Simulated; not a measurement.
# C_Ca (−1) in a 54-atom cell of CaO (Fm-3m), part 2 of 2

Wanted: the geometry of C_Ca at charge −1 in CaO (Fm-3m), and the states that it brings. We take a cell of 54 host atoms with 1 Ca taken out and 1 C put in.

Plane-wave PAW DFT, r2SCAN; relaxation and single points of a defect supercell at fixed charge in a uniform background.

So far. Step 2 (Relaxing the atoms, r2SCAN): Among the atoms that came to bonding distance: O32–C51 1.27 Å (from 2.40).

## Step 3: Single point

Level of this step: plane-wave PAW DFT, r2SCAN; single point of a charged defect supercell on the structure relaxed with r2SCAN; PAW set soft_1.

The relaxed structure is kept and the sampling changed to a 2×2×2 shifted mesh. This run also reports how far each state near the gap is spread, and the spin density at the nuclei.

The sampling is now a 2×2×2 shifted mesh.

qm1_M1.point/input.yaml

```yaml
crystal:
  checkpoint: "../qm1_M1.relax.run"
  host: checkpoint
total_charge: -1
basis:
  ecutwfc: 500
  xc_grid: 2
hamiltonian:
  xc: r2scan
  pseudopotentials: { kind: paw, paw: { folder: soft_1 } }
kpoints:
  mp_grid: { grid: [2, 2, 2], shift: [0.5, 0.5, 0.5] }
magnetization:
  spin_polarized: true
  initial_magnetization: 1
  spin_locking: { lock_magnetization: hard }
scf:
  occupations: { method: fermi_dirac, width: 0.01 }
  max_iter: 80
output:
  forces: true
  eigenvalues: true
  charged_corrections:
    epsilon: 3.85
    static_epsilon: 16.67
    defect_position: [0.666667, 0.666667, 0.333333]
  eigenstates: { localisation: true }
  populations: true
  efg: {}
checkpoint:
  read: "../qm1_M1.relax.run"
  write: "../qm1_M1.point.run"
  compress: false
  write_wavefunctions: false
  write_every: 100000
```

Run with:

```sh
> dft run input.yaml --threads 4 --pin off --max-ram 15073MiB --backend cpu --events-out ev --progress --plain --runs-dir out
```

Numbers of over 12 decimals in the logs are rounded to 6 here.

The log of the run:

```text
[...]
crystal.checkpoint: the structure is that of <dir>, a `relax` run, at its step 16: its result, under r2scan at a charge of -1 e; 54 atoms read, 0 with a starting moment; crystal.structure_sha256 for this input is
[...]
Crystal: 54 atoms, lattice volume = 744.345 Å³
Basis set: ecut = 500 eV, 18883 PW (Γ), exchange–correlation on 150×150×150 points (8 copies of the dense FFT grid, shifted against one another)
Bands: 268, of which v1, the nominal top of the filled ones, is band 214 counted from 1 (213 counted from 0)
Symmetry: 1 space group operations
[...]
k-points: 4 of 8 (time reversal used)
[...]
Stability of the state it starts from, as read at its close in the collinear treatment: not read, because the mixer in use, unlike msr1, does not test its closes by its own steps (another_mixer); its run was given moments
Starting moments: Σ|m| = 1 μB on 54 of 54 sites; this step starts from the density that it was given
[...]
SCF iter  12: F=-63051.485744 eV  HF=-63051.485744 eV  |F-HF|=1.09e-9  |Δ(HF+E_count)|=   7.88e-8  Δρ=1.02e-6 (↑1.02e-6 ↓6.95e-7)  dr2=9.13e-9  dr2_τ=1.62e-10  dr2_m=7.05e-10  M=1.000 μB ∫|m|=1.108 μB  ethr=7.42e-12  ⟨swp⟩=5.0  Hψ=7081  notcnv=0
SCF 1 converged in 12 iterations: F = -63051.485744 eV  dr2 = 9.13e-9
[...]
this state was not tested for a lower state beside it, because the mixer in use, unlike msr1, does not test its closes by its own steps (another_mixer; see scf.mixing.algorithm and scf.lower_state_search)
SCF converged after 12 iterations
Magnetization: 1.0000 μB (214.0000 up, 213.0000 down)
Absolute magnetization: 1.1116 μB (∫|ρ↑−ρ↓|, with the PAW one-centre terms)
[...]
Per-site moments (μB) at R_I (Å): [(-0.000134896, 0.919571), (0.00480739, 0.976208), (5.333618392387566e-5, 0.985607), [... 51 left out ...]
Free energy (F): -63051.485744 eV
[...]
Internal energy: -63051.485744 eV  (E = F + TS)
E sigma→0 (E₀):  -63051.485744 eV
Fermi energy:    9.819156 (↑ 9.819156, ↓ 8.975423) eV
[...]
--- Forces (eV/Å), atoms counted from 1 ---
  atom   1  Ca    -0.00345397    -0.00203406    -0.00564551
  atom   2  O     -0.00132479    -0.00998922     0.00049993
  [... 12 atoms left out ...]
  atom  15  Ca     0.00238194     0.00742401     0.01255907
  [... 12 atoms left out ...]
  atom  28  O     -0.00004715     0.01791789     0.00877046
  [... 3 atoms left out ...]
  atom  32  O     -0.00982753    -0.08470526    -0.01185632
  [... 1 atom left out ...]
  atom  34  O      0.00045425     0.00068828    -0.00213203
  [... 9 atoms left out ...]
  atom  44  O     -0.01611872    -0.00779653    -0.00280856
  atom  45  Ca    -0.00995430    -0.00151203    -0.00784820
  atom  46  O     -0.00862689    -0.01277278    -0.00755503
  atom  47  Ca     0.00205526     0.01302223     0.00601302
  [... 2 atoms left out ...]
  atom  50  O     -0.00282307     0.01079620     0.00551131
  atom  51  C      0.01481283     0.04469174     0.00106393
  [... 3 atoms left out ...]
  max |Σ_I F_I| component: 3.23e-2 eV/Å
--- PAW observables at the nuclei: V_zz in 10²¹ V/m², potentials from the cell's mean, atoms counted from 1 ---
  [... 28 lines on atoms farther from the defect left out ...]
  atom  15  Ca V_zz =    +1.112852   η = 0.8560   by run symmetry: allowed
            electrostatic potential = -2216.384490 V   contact ρ = 41614.003145 e/Å³   contact ρ_s (e/Å³): all electrons +0.000325, valence +0.000433
  [... 24 lines on atoms farther from the defect left out ...]
  atom  28  O  V_zz =    +1.126713   η = 0.7463   by run symmetry: allowed
[...]
atom  32  O  V_zz =    -7.824950   η = 0.1495   by run symmetry: allowed
[...]
atom  34  O  V_zz =    -2.367372   η = 0.0135   by run symmetry: allowed
[...]
atom  44  O  V_zz =    -2.383854   η = 0.0084   by run symmetry: allowed
[...]
atom  45  Ca V_zz =    -1.449033   η = 0.2206   by run symmetry: allowed
[...]
atom  46  O  V_zz =    -1.114670   η = 0.4385   by run symmetry: allowed
[...]
atom  47  Ca V_zz =    +1.114298   η = 0.8515   by run symmetry: allowed
[...]
atom  50  O  V_zz =    +1.138800   η = 0.6975   by run symmetry: allowed
[...]
atom  51  C  V_zz =    +8.418562   η = 0.1078   by run symmetry: allowed
[...]
--- Charged-cell corrections in eV (Makov–Payne, q = -1.000 e, ε = 3.850 of the electrons, 16.670 with the ions) ---
[...]
E_corr1          = +0.595995  (monopole, q²α_M/2εL)
  F Makov-Payne    = n/a  (the rows are of the electrons' constant alone; dft place-levels tells what screens the charge)
[...]
--- Band table (eV; the first three rows and the last of 8) ---
[...]
[... further k-points left out ...]
--- Löwdin populations: 54 sites ---
  site symbol       q [e]    m [muB]
     0     Ca      8.3365    -0.0001
     1      O      7.3677     0.0031
  [... 12 atoms left out ...]
    14     Ca      8.3318    -0.0001
  [... 12 atoms left out ...]
    27      O      7.3357    -0.0036
  [... 3 atoms left out ...]
    31      O      6.5858     0.1368
  [... 1 atom left out ...]
    33      O      7.3633     0.0290
  [... 9 atoms left out ...]
    43      O      7.3632     0.0288
    44     Ca      8.3345    -0.0001
    45      O      7.3748    -0.0002
    46     Ca      8.3318    -0.0001
  [... 2 atoms left out ...]
    49      O      7.3351    -0.0036
    50      C      4.2004     0.7417
  [... 3 atoms left out ...]
  spilling = 0.018594 (of n_electrons = 427.000000)
```

Run time: 5.1 min. Hardware: 4 threads of Arm Neoverse V1, shared host; peak memory 5.3 GiB; 19 min of CPU time.

Under r2SCAN at a 2×2×2 shifted mesh the largest force component on this structure is 0.08 eV/Å.

States next to the filling edge at the first k-point, on the run's own zero (eigenstates.tsv). The participation number counts the atoms that a state is spread over, of 54; bands count from 0.

```
spin  band  energy (eV)  occupation  participation  largest share on  share
down   207        6.926        1.00           17.3               O44   0.13
down   208        7.042        1.00           14.5               O44   0.13
down   209        7.084        1.00           11.2               O34   0.18
down   210        7.127        1.00           16.5               O34   0.14
down   211        7.271        1.00           10.1               O28   0.19
down   212        7.434        1.00            6.3               O44   0.27
down   213       10.527        0.00            3.2               C51   0.52
down   214       11.251        0.00            4.8               C51   0.43
down   215       11.899        0.00           36.5               Ca5   0.05
down   216       12.010        0.00           40.8               Ca5   0.04
down   217       12.080        0.00           41.2              Ca17   0.04
  up   208        7.020        1.00           16.1               O46   0.12
  up   209        7.044        1.00           10.6               O28   0.14
  up   210        7.095        1.00           20.5               O44   0.10
  up   211        7.244        1.00           10.8               O50   0.18
  up   212        7.318        1.00            7.1               O44   0.25
  up   213        9.318        1.00            2.9               C51   0.54
  up   214       10.273        0.00            3.1               C51   0.54
  up   215       11.885        0.00           36.8               Ca5   0.05
  up   216       11.986        0.00           40.5               Ca5   0.04
  up   217       12.047        0.00           41.9              Ca17   0.04
  up   218       12.514        0.00           40.8              Ca19   0.04
```

Under r2SCAN at the first k-point of a 2×2×2 shifted mesh, the highest filled state is spin up, spread over 3 of 54 atoms, and the lowest empty one, 0.95 eV above it, is spin up, spread over 3 of 54 atoms.

Valence electrons by atom (Löwdin), nearest atoms first, with the excess over far atoms of the same element, which can also hold differences between inequivalent host sites (the log counts sites from 0):

```csv
atom,distance from the centre (Å),electrons,excess
C51,1.23,4.200,-
O32,2.49,6.586,-0.784
O28,2.59,7.336,-0.035
O46,2.59,7.375,0.005
O50,2.59,7.335,-0.035
O34,2.66,7.363,-0.007
O44,2.66,7.363,-0.007
Ca47,3.28,8.332,-0.005
```

The largest moments in the atoms' spheres: C51 0.21, O32 0.09, O34 0.03, O44 0.03, Ca49 0.01, Ca21 0.01 μB.

Isotropic hyperfine couplings from the contact spin densities (Fermi contact term with core polarisation, no dipolar part), the largest:

| atom | isotope | distance from the centre (Å) | contact spin density (e/Å³) | A (MHz) |
| --- | --- | --- | --- | --- |
| C51 | 13C | 1.23 | 0.383 | 63.9 |
| O32 | 17O | 2.49 | 0.208 | -18.7 |
| O34 | 17O | 2.66 | 0.198 | -17.8 |
| O44 | 17O | 2.66 | 0.197 | -17.7 |
| O28 | 17O | 2.59 | -0.0252 | 2.3 |
| O50 | 17O | 2.59 | -0.0247 | 2.2 |
| Ca21 | 43Ca | 3.39 | -0.0446 | 2.0 |
| Ca23 | 43Ca | 4.84 | 0.0442 | -2.0 |
| Ca7 | 43Ca | 4.84 | 0.0434 | -1.9 |
| Ca49 | 43Ca | 3.39 | -0.0391 | 1.7 |

From the caveats of place-levels on the r2SCAN run of this state at a 2×2×2 shifted mesh, each cut to its opening words:

- charge −1 (1 μB): its alignment with the host at atomic sites is doubtful: the cell is too small to show whether the defect's potential has decayed: take a larger one
- charge −1 (1 μB): flagged: stability check not made

## Step 4: Summary of results

```yaml
charge: −1
total_moment: 1.00 μB, locked in the input
energy_gained_in_the_first_finished_relaxation_of_this_state_as_set_up: 4.12 eV, from the randomly displaced start
largest_displacement_from_the_ideal_sites: 1.22 Å
neighbours_of_c51: O 1.27, Ca 2.71, Ca 2.72, Ca 2.80, Ca 2.81, O 2.85, O 2.86 Å
correction_by_place_levels_image_charge_and_alignment_r2scan: 0.40 eV
move_of_c51_off_its_site: 1.23 Å
highest_filled_state_at_the_first_k_point: spin up, spread over 3 of 54 atoms
lowest_empty_state_at_the_first_k_point: 0.95 eV above it, spin up, spread over 3 of 54 atoms
largest_contact_hyperfine_coupling: 64 MHz (13C, C51)
```

**Reading.** At charge −1 the cell relaxes by 4.12 eV from its start (a figure that depends in part on that start) in its first finished relaxation; after the last one (r2SCAN) atoms stand up to 1.22 Å from the ideal sites; at the first k-point the highest filled state is spread over 3 of 54 atoms and the lowest empty one lies 0.95 eV above it. place-levels (r2SCAN) holds charge −1 at 1 μB, and puts (0/−1) at 2.97 eV above the valence top, with a gap of 4.20 eV. The energy fell by 4.116 eV from the randomly displaced start; against the sites as typed, C51 ends farthest off, by 1.22 Å, once the mean shift is taken out. C51 ends 1.23 Å from where it was put, so the defect's name tells the start alone. Against a neutral run at the same places, place-levels reads the difference in charge as narrow (1.05 Å where it is widest against the cell, wide from 1.44 Å); the carrier so read can be that of either run. What this leaves open: r2SCAN makes the gap too small and tends to spread out bound carriers.

[Logs are printed without paths, hosts, clocks, repeated set-up lines and the standing remarks that a program may print on its own settings, such as how far it seeks lower states.]

[Hosts, paths, dates, database ids (printed as entryN), source tags and the programs' standing remarks are cut or masked in the printed files.]

[A defect's name tells the site on which it was built; relaxed atoms can leave that site.]

[For some hosts the program warned that the k-mesh of the response run may be too coarse for force constants and the static dielectric constant; such warnings are not shown here.]
